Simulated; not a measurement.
## Zr (P6_3/mmc, 2 atoms in the cell): stress along the axis against strain, fitted and tested on a withheld row

System: Zr (P6_3/mmc, 2 atoms in the cell), 2 Zr in the cell. From the study “Zr (P6_3/mmc, 2 atoms in the cell): modes against uniaxial strain along c”.

Method: DFT PBEsol, scalar-relativistic, plane waves, PAW; PAW set soft_1. Settings shared by all rows: cutoff 420 eV, 15×15×8 k-mesh. The PAW files were made for PBE; the program adapts parts of them to the functional of the run, but their partial waves stay those of PBE, an approximation that was not tested in this session. Only the zone centre was solved, so an instability at another wavevector cannot show here.

Stress is positive in compression; energies are extrapolated to zero smearing, and E0 is that at rest; the edges not held and the atoms are relaxed in each cell; all runs use 15×15×8 k points and Methfessel-Paxton smearing of 0.2 eV.

Computed values, one withheld:

| strain (%) | stress along the axis (GPa) |
| --- | --- |
| -4 | 5.521 |
| -3 | 4.107 |
| -2 | 2.689 |
| -1 | ? |
| 0 | 0.000 |
| 1 | -1.214 |
| 2 | -2.307 |
| 3 | -3.278 |
| 4 | -4.140 |

Fit the rows given and predict the stress along the axis at strain = -1 %.

**Law.** Hooke's law makes the stress proportional to the strain at first, and higher-order elasticity bends the line, so a cubic is fitted; stress is positive in compression. In symbols, σ = c0 + c1 x + c2 x² + c3 x³, x in %, with stress along the axis in GPa.

**Fit.** Least squares on 8 rows gives c0 = 0.012968, c1 = -1.2633, c2 = 0.04295 and c3 = 0.0034987.

| strain (%) | computed | fit | computed − fit |
| --- | --- | --- | --- |
| -4 | 5.521 | 5.5295 | -0.0085 |
| -3 | 4.107 | 4.0950 | 0.0120 |
| -2 | 2.689 | 2.6834 | 0.0056 |
| 0 | 0.000 | 0.0130 | -0.0130 |
| 1 | -1.214 | -1.2039 | -0.0101 |
| 2 | -2.307 | -2.3138 | 0.0068 |
| 3 | -3.278 | -3.2959 | 0.0179 |
| 4 | -4.140 | -4.1291 | -0.0109 |

The slope at zero strain gives a Young’s modulus of −100 c1 = 126 GPa along c.

**Prediction.** At strain = -1 % the law predicts 1.3157 GPa. The computed value is 1.310 GPa, 0.0057 below the prediction (0.4 % of it). The row lies between fitted rows, so this is an interpolation. The miss is smaller than the rms residual of the fit, 0.0112.

Wall times in the study that this comes from, which may hold more runs than are used here (PBEsol, Zr, 2 atoms, k-mesh 15×15×8, cutoff 420 eV), all on 4 threads of Arm Neoverse V1, shared host:

| run | runs | wall time |
| --- | --- | --- |
| cell relaxation | 10 | 5.3 to 17 s each |
| DFPT phonons | 9 | 18 to 26 s each |

[Hosts, paths, dates, database ids (printed as entryN), source tags and the programs' standing remarks are cut or masked in the printed files.]
